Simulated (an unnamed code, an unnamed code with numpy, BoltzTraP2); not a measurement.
## ZnO (zincite): electron mobility, acoustic against temperature, fitted and tested on a withheld row

System: ZnO (zincite), 2 Zn and 2 O in the cell, space group P6_3mc. Cell as run: a = 3.249, b = 3.249, c = 5.206 Å, angles 90.0, 90.0, 120.0°, 4 atoms. From the study “What limits the mobility in ZnO (zincite)”.

Method: DFT LDA, scalar-relativistic, plane waves, PAW (unnamed code). Settings shared by all rows: cutoff 420 eV. The relaxation-time mobilities include in-scattering, computed again from the inputs after a first pass without it. The continuum model cannot tell whether a carrier traps itself on a few atoms, as holes do in many halides and oxides. Two models stand side by side: the polaron model dresses the carrier and counts polar modes alone, while the relaxation-time model keeps the bare mass and adds acoustic and impurity scattering, so their mobilities need not agree. Hellwarth's formula also reads low where kT is well under the phonon energy, by about 3kT/2ħω. These are closed-form models on parabolic, isotropic bands, good for trends.

Models at n = N_ionised = 1e16 cm^-3; no intervalley or optical deformation scattering.

The table, with one value held back:

```tsv
temperature (K)	electron mobility, acoustic (cm²/Vs)
100	529000
150	289000
200	188000
300	102000
400	?
500	47600
700	28700
```

Q: Choose a law, fit it, and give the withheld electron mobility, acoustic (temperature = 400 K).

**Law.** Phonon-limited mobilities often follow a power of the temperature over a limited range, a straight line of ln μ against ln T. Only rows from 200 K up are used. In symbols, ln μ = c0 + c1 ln T, with electron mobility, acoustic in cm²/Vs.

**Fit.** Least squares on 4 rows: the means are 5.94195 for ln T and 11.178 for ln μ; the sums about the means are Sxx = 0.916402 and Sxy = -1.37378. So c1 = Sxy/Sxx = -1.4991 and c0 = 11.178 − c1 × 5.94195 = 20.086.

```tsv
temperature (K)	ln T	ln μ	computed	fit	computed − fit
200	5.2983	12.1442	188000	187834.9	165.1
300	5.7038	11.5327	102000	102276.3	-276.3
500	6.2146	10.7706	47600	47557.4	42.6
700	6.5511	10.2647	28700	28717.0	-17.0
```

The exponent is c1 = -1.5, so μ goes as T^-1.5 over this range. This recovers the T^(−3/2) law that the deformation-potential formula has built in.

**Prediction.** At temperature = 400 K, ln T = 5.9915, the fit gives ln μ = 11.1041, so the law predicts 66445.8 cm²/Vs. The computed value is 66500 cm²/Vs, 54.2 above the prediction (0.1 % of it). The row lies between fitted rows, so this is an interpolation.

Wall times in the study that this comes from, which may hold more runs than are used here (LDA, ZnO, 4 atoms), all on 4 threads of Arm Neoverse V2, shared host:

| program | run | k-mesh | cutoff | dense mesh | runs | wall time |
| --- | --- | --- | --- | --- | --- | --- |
| unnamed code | SCF | 6×6×4 | 420 eV | – | 1 | 0.65 s |
| unnamed code | relaxation of atoms | 9×9×6 | 420 eV | – | 1 | 5.2 s |
| unnamed code | SCF, dense-mesh levels and bands, from a saved state | 9×9×6 | 420 eV | 24×24×12 | 1 | 10 s |
| unnamed code | SCF and states at listed k-points, from a saved state | 9×9×6 | 420 eV | – | 1 | 3.4 s |
| BoltzTraP2 | BoltzTraP2 interpolation and integration | – | – | 24×24×12 | 1 | 5.2 s |
| unnamed code | relaxation of atoms and states at listed k-points | 9×9×4 | 420 eV | – | 6 | 2.1 to 6.8 s each |
| unnamed code | DFPT phonons | 9×9×6 | 420 eV | – | 1 | 52 s |

[Launcher and loader lines and one remark on files are left out of these logs.]

[Logs are printed without paths, hosts, clocks, repeated set-up lines and the standing remarks that a program may print on its own settings, such as how far it seeks lower states.]

[Hosts, paths, dates, database ids (printed as entryN), source tags and the programs' standing remarks are cut or masked in the printed files.]
